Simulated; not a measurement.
# AlAs (F-43m): modes against uniaxial strain along [110]

Aim: how do the optical modes of AlAs (F-43m) shift and split under this strain?

Calculated with an electronic-structure code; DFT LDA, scalar-relativistic, plane waves, PAW; PAW set soft_1.

Most raw output is cut from this account.

### Step 1. The structure

Symmetry: F-43m, No. 216, cubic system. The conventional cell has a = 5.661 Å, b = 5.661 Å, c = 5.661 Å, α = 90.00°, β = 90.00°, γ = 90.00°. Al has 4 As at 2.45 Å nearest. As has 4 Al at 2.45 Å nearest. Farther neighbours are not listed.

### Step 2. Bringing the structure to rest

Harmonic phonons are second derivatives at a point where the forces vanish, and they are wanted at zero stress, so atoms and cell are relaxed first.

input.yaml reads:

```yaml
crystal:
  lattice:
    - [0.0, 2.8304, 2.8304]
    - [2.8304, 0.0, 2.8304]
    - [2.8304, 2.8304, 0.0]
  atoms:
    - { symbol: Al, position: [0.0, 0.0, 0.0] }
    - { symbol: As, position: [0.75, 0.75, 0.75] }
kpoints:
  mp_grid: { grid: [8, 8, 8] }
hamiltonian:
  xc: lda
  pseudopotentials: { kind: paw, paw: { folder: soft_1 }, xc_functional: pbe }
scf:
  occupations: { method: gaussian, width: 0.02 }
output:
  forces: true
  stress: true
  eigenvalues: true
relax:
  adjacent_minimum: "off"
  f_tol: 0.005
  max_steps: 80
  cell: { stress_tol: 0.05 }
```

The run is started by

```
dft run input.yaml --threads 4 --pin off --max-ram 10240MiB --backend cpu --events-out ev --progress --plain --runs-dir out
```

The job ended after 2 s (4 threads of Arm Neoverse V2, shared host; peak memory 0.32 GiB; 6.8 s of CPU time).

Step by step:

```csv
step,energy less that of the first step (eV),largest force component (eV/Å),pressure (GPa),volume (Å³)
1,0.0000,0.0000,-1.23,45.35
2,-0.0030,0.0000,-0.17,44.69
3,-0.0031,0.0000,0.00,44.59
4*,-0.0030,0.0000,0.00,44.59
```

Relaxation steps marked * repeat the geometry before them on a plane-wave basis chosen anew for their cell, so energy and pressure can jump there.

The run keeps the 24 symmetry operations that it works with, so distortions that break them were not tested.

```csv
"conventional cell, symmetrised",before,after,change
a (Å),5.661,5.629,-0.6 %
b (Å),5.661,5.629,-0.6 %
c (Å),5.661,5.629,-0.6 %
volume (Å³/atom),22.67,22.29,-1.7 %
```

The relaxed structure:

```cif
data_structure
_symmetry_space_group_name_H-M 'P 1'
_symmetry_Int_Tables_number 1
_cell_length_a 3.9802
_cell_length_b 3.9802
_cell_length_c 3.9802
_cell_angle_alpha 60.000
_cell_angle_beta 60.000
_cell_angle_gamma 60.000
_cell_volume 44.59
loop_
_atom_site_label
_atom_site_type_symbol
_atom_site_fract_x
_atom_site_fract_y
_atom_site_fract_z
_atom_site_occupancy
Al1 Al 0.00000 0.00000 0.00000 1
As2 As 0.75000 0.75000 0.75000 1
```

This step gave:

| Item | Value |
| --- | --- |
| pressure | 0.001912 GPa |
| gap on the k-mesh | 1.324 eV |
| volume per atom | 22.29 Å³ |

In this step the volume went from 22.67 to 22.29 Å³/atom.

### Step 3. Tight relaxation

A first tight relaxation and response on 8×8×8 k points, not shown, drew a warning on the mesh, so the tight relaxation is repeated on 12×12×12 points.

input.yaml reads:

```yaml
crystal:
  lattice:
    - [0.0, 2.8144367126, 2.8144367126]
    - [2.8144367126, 0.0, 2.8144367126]
    - [2.8144367126, 2.8144367126, 0.0]
  atoms:
    - { symbol: Al, position: [0.0, 0.0, 0.0] }
    - { symbol: As, position: [0.75, 0.75, 0.75] }
kpoints:
  mp_grid: { grid: [12, 12, 12] }
hamiltonian:
  xc: lda
  pseudopotentials: { kind: paw, paw: { folder: soft_1 }, xc_functional: pbe }
scf:
  occupations: { method: fixed }
output:
  forces: true
  stress: true
  eigenvalues: true
  write_density: true
  write_potential: true
  elf: true
  volumetric_format: npy
relax:
  adjacent_minimum: "off"
  f_tol: 0.001
  max_steps: 60
  cell: { stress_tol: 0.01 }
```

Run time: 2.5 s. Hardware: 4 threads; peak memory 0.36 GiB.

Little changed from the start: no atom moved by 0.005 Å and no cell edge by 0.1 %.

Numbers from this step:

```
pressure          : 0.004054 GPa
gap on the k-mesh : 1.325 eV
```

Valence density in the ac plane of a cell with a along [110], b along [-110] and c along [001] of the cube at fractional y = 0.000, with atoms of Al and As within 0.2 Å of it. It is the smooth field of the valence electrons, not physical close to the nuclei.

Values in e/Å³, 8 rows by 16 columns, each cell a mean:
```
 0  0  0  0  0  0  0  0  0  0  0  0  0  0  0  0
 0  0  0  0  0  0  0  0  0  0  0  0  0  0  0  0
 0  0  0  0  0  0  0  0  0  0  0  0  0  0  0  0
 0  0  0  0  0  0  0  0  0  0  0  0  0  0  0  0
 0  0  0  1  1  0  0  0  0  0  0  1  1  0  0  0
 0  0  1 11 18  2  0  0  0  0  1 11 18  2  0  0
 0  0  1  7 11  1  0  0  0  0  1  7 11  1  0  0
 0  0  0  0  0  0  0  0  0  0  0  0  0  0  0  0
```
Columns run along a (8.0 Å), rows up along c (5.6 Å), edges of the conventional cell, whose origin can differ from the input's. Atoms in or near the plane, at fractional coordinates: Al at (0.50, 0.00), Al at (0.00, 0.00), As at (0.75, 0.25), As at (0.25, 0.25).

ELF in the ac plane of a cell with a along [110], b along [-110] and c along [001] of the cube at fractional y = 0.000, with atoms of Al and As within 0.2 Å of it. It is the smooth field of the valence electrons, not physical close to the nuclei.

Values, 8 rows by 16 columns, each cell a mean:
```
0.13 0.21 0.33 0.26 0.24 0.32 0.28 0.13 0.13 0.21 0.33 0.26 0.24 0.32 0.28 0.13
0.35 0.26 0.12 0.04 0.03 0.08 0.21 0.33 0.35 0.26 0.12 0.04 0.03 0.08 0.21 0.33
0.12 0.08 0.04 0.04 0.04 0.04 0.07 0.11 0.12 0.08 0.04 0.04 0.04 0.04 0.07 0.11
0.02 0.04 0.14 0.30 0.34 0.20 0.06 0.03 0.02 0.04 0.14 0.30 0.34 0.20 0.06 0.03
0.04 0.22 0.51 0.62 0.63 0.57 0.32 0.08 0.04 0.22 0.51 0.62 0.63 0.57 0.32 0.08
0.23 0.55 0.61 0.30 0.21 0.54 0.61 0.32 0.23 0.55 0.61 0.30 0.21 0.54 0.61 0.32
0.44 0.82 0.77 0.43 0.33 0.68 0.84 0.59 0.44 0.82 0.77 0.43 0.33 0.68 0.84 0.59
0.20 0.59 0.81 0.69 0.66 0.78 0.74 0.23 0.20 0.59 0.81 0.69 0.66 0.78 0.74 0.23
```
Columns run along a (8.0 Å), rows up along c (5.6 Å), edges of the conventional cell, whose origin can differ from the input's. Atoms in or near the plane, at fractional coordinates: Al at (0.50, 0.00), Al at (0.00, 0.00), As at (0.75, 0.25), As at (0.25, 0.25).

Electrostatic potential energy in the ac plane of a cell with a along [110], b along [-110] and c along [001] of the cube at fractional y = 0.000, with atoms of Al and As within 0.2 Å of it. With pseudopotentials it is smooth inside the atoms' cores, unlike the true potential.

Ten even steps from '0' (-10 eV) to '9' (21 eV), each cell a mean:
```
7104565520471045655204
0025566541000255665410
2345666654323456666543
5556666665555566666655
6666666666666666666666
6666666666666666666666
6666666666666666666666
6666555566666665555666
6654211456666542114566
6651021045666510210456
5540598025555405980255
4430598124444305981244
0231031033102310310331
2013211330120132113301
9204555420792045554207
```
Columns run along a (8.0 Å; values clipped at the 3rd and 97th percentile), rows up along c (5.6 Å), edges of the conventional cell, whose origin can differ from the input's. Atoms in or near the plane, at fractional coordinates: Al at (0.50, 0.00), Al at (0.00, 0.00), As at (0.75, 0.25), As at (0.25, 0.25).

The forces vanish by symmetry and the pressure is 0.004 GPa, within the tolerances set. The cell now holds 22.29 Å³/atom.

### Step 4. Zone-centre response at rest

The modes at rest are the reference of the series, and the response to a field gives the dielectric tensor and the Born charges.

input.yaml, the sections that differ from step 3:

```yaml
output:
  eigenvalues: true
phonons:
  method: dfpt
  dielectric: true
  rigid_motions: translations
# crystal, kpoints, hamiltonian, scf: as in step 3
# relax: removed
```

It took 29 s on 4 threads; peak memory 0.81 GiB.

Numbers from this step:

| Quantity | Value |
| --- | --- |
| sum-rule residual before enforcement | 4.97e-5 eV/Å² |
| miss of the charge sum rule | 3.17e-5 e |
| estimated error of the dielectric tensor | 0.02671 |
| estimated error of the Born charges | 0.01559 e |
| point group | -43m |
| highest optical mode at the zone centre (no LO-TO term) | 358.4 cm⁻¹ |
| lowest optical zone-centre mode | 358.4 cm⁻¹ |
| mean high-frequency dielectric constant | 9.438 |
| largest Born charge (third of the trace) | 2.148 e |
| mean static dielectric constant | 11.44 |
| top of the zone-centre spectrum with the field | 394.5 cm⁻¹ |

Without the LO-TO term. Patterns of degenerate modes are one choice out of their space. Modes at Γ, with each element's share of the kinetic energy:

```csv
mode,frequency (cm⁻¹),symmetry,Al %,As %
1,0.0,acoustic,26,74
2,0.0,acoustic,26,74
3,0.0,acoustic,26,74
4,358.4,T2,74,26
5,358.4,T2,74,26
6,358.4,T2,74,26
```

Displacements in mode 5 (358.4 cm⁻¹), the largest set to 1:
```
Al1  0.00  1.00 -0.04
As2  0.00 -0.36  0.02
```

Optical modes at the zone centre, without and with the macroscopic field of the longitudinal modes; each column is sorted by frequency, so a row need not hold one and the same mode. Modes with and without the field, by row:

```csv
rank among optical modes,no field (cm⁻¹),"q along (1, 0, 0) (cm⁻¹)"
1,358.4,358.4
2,358.4,358.4
3,358.4,394.5
```

Born charge (rows field, columns displacement) (e), principal values of the symmetric part by kind of site:

```csv
atom,atoms with these values,low,middle,high,mean
Al1,1,2.15,2.15,2.15,2.15
As2,1,-2.15,-2.15,-2.15,-2.15
```

In full for Al1:

```
2.15 0.00 0.00
0.00 2.15 0.00
0.00 0.00 2.15
```

High-frequency dielectric tensor:

```
9.44 0.00 0.00
0.00 9.44 0.00
0.00 0.00 9.44
```

Static dielectric tensor (ions relaxed, fixed cell):

```
11.44  0.00  0.00
 0.00 11.44  0.00
 0.00  0.00 11.44
```

Transverse modes. Lines of the infrared spectrum (strongest = 100):

```csv
position (cm⁻¹),label,relative intensity
358,T2,100
```

Before it was imposed, the acoustic sum rule was missed by 5.0e-5 eV/Å² and the charge sum rule by 3.2e-5 e. Small misses are needed for a sound result but don't prove that mesh and cutoff are converged. The lowest optical mode is real, 358 cm⁻¹.

The log warns of the k mesh: “the force constants stand on the 12×12×12 k-mesh, whose period is 13.70 times the interband length at k = (0.0000, 0.0000, 0.0000), direct gap 1.984 eV, under 14: take them and everything formed from them as unconverged”. So the frequencies of this run count as unconverged too.

### Step 5. A member of the series: uniaxial strain of +4 % along [110]

The cell takes a uniaxial strain of +4 % along [110]. The strained length and the angles are held, while the rest of the cell and the atoms relax.

input.yaml reads:

```yaml
crystal:
  lattice:
    - [0.0568186226, 2.8701955585, 2.7710285432]
    - [2.8701955585, 0.0568186226, 2.7710285432]
    - [2.927014181, 2.927014181, -1.0e-10]
  atoms:
    - { symbol: Al, position: [-0.0022931043, -0.0022931043, 0.0022931043] }
    - { symbol: As, position: [0.7522931043, 0.7522931043, 0.7477068957] }
  conventional_axes: [[0, 0, 1], [1, -1, 0], [1, 1, -1]]
kpoints:
  mp_grid: { grid: [12, 12, 12] }
hamiltonian:
  xc: lda
  pseudopotentials: { kind: paw, paw: { folder: soft_1 }, xc_functional: pbe }
scf:
  occupations: { method: gaussian, width: 0.02 }
output:
  forces: true
  stress: true
  eigenvalues: true
relax:
  adjacent_minimum: "off"
  f_tol: 0.001
  max_steps: 60
  cell: { stress_tol: 0.01, fix: [a, angles] }
```

Run time: 15 s. Hardware: 4 threads; peak memory 0.52 GiB; 57 s of CPU time.

Step by step:

```csv
step,energy less that of the first step (eV),largest force component (eV/Å),pressure (GPa),volume (Å³)
1,0.0000,0.0654,-1.68,45.64
2,-0.0007,0.0104,-1.36,45.41
3,-0.0007,0.0001,-1.34,45.39
4*,-0.0007,0.0001,-1.34,45.39
```

Relaxation steps marked * repeat the geometry before them on a plane-wave basis chosen anew for their cell, so energy and pressure can jump there.

Forces are held to the 4 operations that the run works with; a distortion that breaks them can't arise in this run.

```csv
"conventional cell, symmetrised",before,after,change
a (Å),3.979,3.979,-0.0 %
b (Å),4.139,4.139,-0.0 %
c (Å),5.542,5.512,-0.6 %
volume (Å³/atom),22.82,22.69,-0.6 %
```

Final coordinates:

```cif
data_structure
_symmetry_space_group_name_H-M 'P 1'
_symmetry_Int_Tables_number 1
_cell_length_a 3.9794
_cell_length_b 3.9794
_cell_length_c 4.1394
_cell_angle_alpha 58.660
_cell_angle_beta 58.660
_cell_angle_gamma 59.987
_cell_volume 45.39
loop_
_atom_site_label
_atom_site_type_symbol
_atom_site_fract_x
_atom_site_fract_y
_atom_site_fract_z
_atom_site_occupancy
Al1 Al 0.99696 0.99696 0.00304 1
As2 As 0.75304 0.75304 0.74696 1
```

Numbers from this step:

| Item | Value |
| --- | --- |
| pressure | -1.336 GPa |
| gap on the k-mesh | 1.028 eV |
| volume per atom | 22.69 Å³ |

The largest force component left is 0.13 meV/Å.

### Step 6. Modes of this member: uniaxial strain of +4 % along [110]

The zone-centre modes follow for uniaxial strain of +4 % along [110].

input.yaml, the sections that differ from step 5:

```yaml
crystal:
  lattice:
    - [0.0568617373, 2.8701524438, 2.7557854956]
    - [2.8701524438, 0.0568617373, 2.7557854956]
    - [2.927014181, 2.927014181, -1.0e-10]
  atoms:
    - { symbol: Al, position: [-0.0030440273, -0.0030440273, 0.0030440273] }
    - { symbol: As, position: [0.7530440273, 0.7530440273, 0.7469559727] }
scf:
  occupations: { method: fixed }
output:
  eigenvalues: true
phonons:
  method: dfpt
# kpoints, hamiltonian: as in step 5
# relax: removed
```

Run time: 28 s. Hardware: 4 threads; peak memory 1 GiB.

This step gave:

```yaml
sum_rule_residual_before_enforcement: 3.27e-5 eV/Å²
point_group: mm2
highest_optical_mode_at_the_zone_centre_no_lo_to_term: 356.9 cm⁻¹
lowest_optical_zone_centre_mode: 344.4 cm⁻¹
```

Without the LO-TO term. Patterns of degenerate modes are one choice out of their space. Modes at Γ, with each element's share of the kinetic energy:

```csv
mode,frequency (cm⁻¹),symmetry,Al %,As %
1,0.0,acoustic,26,74
2,0.0,acoustic,26,74
3,0.0,acoustic,26,74
4,344.4,B2,74,26
5,347.6,A1,74,26
6,356.9,B1,74,26
```

Without the LO-TO term the lowest optical mode is real, 344 cm⁻¹, and the highest lies at 356.9 cm⁻¹.

### Step 7. Relaxation of a member: uniaxial strain of -4 % along [110]

The cell takes a uniaxial strain of -4 % along [110]. The strained length and the angles are held, while the rest of the cell and the atoms relax.

input.yaml reads:

```yaml
crystal:
  lattice:
    - [-0.0573985043, 2.7592577484, 2.8548801477]
    - [2.7592577484, -0.0573985043, 2.8548801477]
    - [2.7018592442, 2.7018592442, 0.0]
  atoms:
    - { symbol: Al, position: [0.0023723255, 0.0023723255, -0.0023723255] }
    - { symbol: As, position: [0.7476276745, 0.7476276745, 0.7523723255] }
  conventional_axes: [[0, 0, 1], [1, -1, 0], [1, 1, -1]]
kpoints:
  mp_grid: { grid: [12, 12, 12] }
hamiltonian:
  xc: lda
  pseudopotentials: { kind: paw, paw: { folder: soft_1 }, xc_functional: pbe }
scf:
  occupations: { method: gaussian, width: 0.02 }
output:
  forces: true
  stress: true
  eigenvalues: true
relax:
  adjacent_minimum: "off"
  f_tol: 0.001
  max_steps: 60
  cell: { stress_tol: 0.01, fix: [a, angles] }
```

Wall time 14 s (4 threads); peak memory 0.5 GiB.

Step by step:

```csv
step,energy less that of the first step (eV),largest force component (eV/Å),pressure (GPa),volume (Å³)
1,0.0000,0.0973,2.04,43.45
2,-0.0008,0.0270,1.65,43.64
3,-0.0008,0.0002,1.60,43.66
4*,-0.0008,0.0002,1.60,43.66
```

Relaxation steps marked * repeat the geometry before them on a plane-wave basis chosen anew for their cell, so energy and pressure can jump there.

The run keeps the 4 symmetry operations that it works with, so distortions that break them were not tested.

```csv
"conventional cell, symmetrised",before,after,change
a (Å),3.821,3.821,+0.0 %
b (Å),3.983,3.985,+0.0 %
c (Å),5.710,5.735,+0.4 %
volume (Å³/atom),21.73,21.83,+0.5 %
```

Final coordinates:

```xyz
2
Lattice="-0.0579 2.7597 2.8677 2.7597 -0.0579 2.8677 2.7019 2.7019 0.0000" Properties=species:S:1:pos:R:3 pbc="T T T"
Al    0.0000    0.0000    0.0182
As    4.0528    4.0528    4.2833
```

Numbers from this step:

```
pressure          : 1.599 GPa
gap on the k-mesh : 0.9403 eV
volume per atom   : 21.83 Å³
```

The largest force component left is 0.20 meV/Å.

### Step 8. Zone-centre modes of the member: uniaxial strain of -4 % along [110]

The zone-centre modes follow for uniaxial strain of -4 % along [110].

input.yaml, the sections that differ from step 7:

```yaml
crystal:
  lattice:
    - [-0.0578700516, 2.7597292958, 2.8676660887]
    - [2.7597292958, -0.0578700516, 2.8676660887]
    - [2.7018592442, 2.7018592442, 0.0]
  atoms:
    - { symbol: Al, position: [0.0031814291, 0.0031814291, -0.0031814291] }
    - { symbol: As, position: [0.7468185709, 0.7468185709, 0.7531814291] }
scf:
  occupations: { method: fixed }
output:
  eigenvalues: true
phonons:
  method: dfpt
# kpoints, hamiltonian: as in step 7
# relax: removed
```

The job ended after 28 s (4 threads; peak memory 0.98 GiB; 1.7 min of CPU time).

Numbers from this step:

```
sum-rule residual before enforcement                    : 7.49e-5 eV/Å²
highest optical mode at the zone centre (no LO-TO term) : 369.9 cm⁻¹
lowest optical zone-centre mode                         : 361.3 cm⁻¹
```

Without the LO-TO term. Patterns of degenerate modes are one choice out of their space. The modes at Γ (shares of kinetic energy by element, %):

```csv
mode,frequency (cm⁻¹),symmetry,Al %,As %
1,0.0,acoustic,26,74
2,0.0,acoustic,26,74
3,0.0,acoustic,26,74
4,361.3,B2,74,26
5,366.0,B1,74,26
6,369.9,A1,74,26
```

Without the LO-TO term the lowest optical mode is real, 361 cm⁻¹, and the highest lies at 369.9 cm⁻¹.

### Step 9. All members side by side

The members are set side by side, also those not shown above.

Stress is positive in compression; energies are extrapolated to zero smearing, and E0 is that at rest; the edges not held and the atoms are relaxed in each cell. State of the crystal along the series:

```csv
strain (%),stress along the axis (GPa),free strain along [-110] (%),free strain along [001] (%),E - E0 (meV/atom),gap on mesh (eV)
-4,4.795,0.1124,1.891,13.13,0.9403
-3,3.517,0.07886,1.437,7.255,1.046
-2,2.294,0.04936,0.9706,3.169,1.145
-1,1.124,0.02428,0.4918,0.78,1.238
0,0.004054,0,0,0,1.325
1,-1.071,-0.01722,-0.4986,0.747,1.264
2,-2.096,-0.02986,-1.014,2.937,1.193
3,-3.075,-0.03766,-1.542,6.49,1.114
4,-4.009,-0.04072,-2.084,11.33,1.028
```

Without the LO-TO term; optical modes are counted from below at rest and tracked from member to member by their patterns, and modes that stay within 0.3 cm⁻¹ of each other stand once; labels, where given, are those at rest; the edges not held and the atoms are relaxed in each cell. Optical modes along the series:

```csv
strain (%),"optical mode 1 T2, moving along [110] (cm⁻¹)","optical mode 2 T2, moving along [001] (cm⁻¹)","optical mode 3 T2, moving along [-110] (cm⁻¹)"
-4,366,369.9,361.3
-3,364.7,366.9,360.4
-2,363,364,359.6
-1,360.9,361.1,358.9
0,358.4,358.4,358.4
1,355.4,355.6,357.9
2,352.1,352.9,357.5
3,348.5,350.2,357.1
4,344.4,347.6,356.9
```

Value and slope at zero strain of a cubic (a lower polynomial where under five rows exist) through the rows within 2 % of rest. Slopes at rest:

```csv
mode,frequency (cm⁻¹),shift per percent of strain (cm⁻¹),shift per GPa of compressive stress (cm⁻¹)
"optical mode 1 T2, moving along [110]",358.3,-2.73,2.49
"optical mode 2 T2, moving along [001]",358.3,-2.78,2.54
"optical mode 3 T2, moving along [-110]",358.3,-0.52,0.48
```

### Step 10. Results

```yaml
members: 9
highest_optical_mode_at_the_zone_centre_no_lo_to_term_at_rest: 358.4 cm⁻¹
young_s_modulus_along_110: 110 GPa
optical_mode_1_t2_moving_along_110_shift_per_percent: -2.73 cm⁻¹
optical_mode_2_t2_moving_along_001_shift_per_percent: -2.78 cm⁻¹
optical_mode_3_t2_moving_along_minus_110_shift_per_percent: -0.52 cm⁻¹
```

The stress changes by 1.10 GPa for each percent, a Young’s modulus of 110 GPa along [110]. For each percent the free edges respond with -0.02 % along [-110] and -0.49 % along [001]. The strain lowers the symmetry: the level at 358.4 cm⁻¹ splits, into 366.0, 369.9 and 361.3 cm⁻¹ at -4 %. The fastest shift in the table of slopes is -2.8 cm⁻¹ for each percent (optical mode 2 T2, moving along [001]), or 2.5 cm⁻¹ for each GPa of compressive stress. For small strain, the measured shift of a line that Raman or infrared light can see, divided by its slope, estimates the stress, if the state of stress is of this kind. For infrared-active modes these slopes hold for the transverse lines; longitudinal ones carry the field and shift otherwise. With the field response the log warns that the k mesh is coarse for the force constants too, so the frequencies are to be taken as unconverged. These are harmonic frequencies at zero temperature: anharmonic shifts, linewidths and thermal expansion are left out. The PAW files were made for PBE; the program adapts parts of them to the functional of the run, but their partial waves stay those of PBE, an approximation that was not tested in this session. Only the zone centre was solved, so an instability at another wavevector cannot show here.

[Logs are printed without paths, hosts, clocks, repeated set-up lines and the standing remarks that a program may print on its own settings, such as how far it seeks lower states.]

[Hosts, paths, dates, database ids (printed as entryN), source tags and the programs' standing remarks are cut or masked in the printed files.]
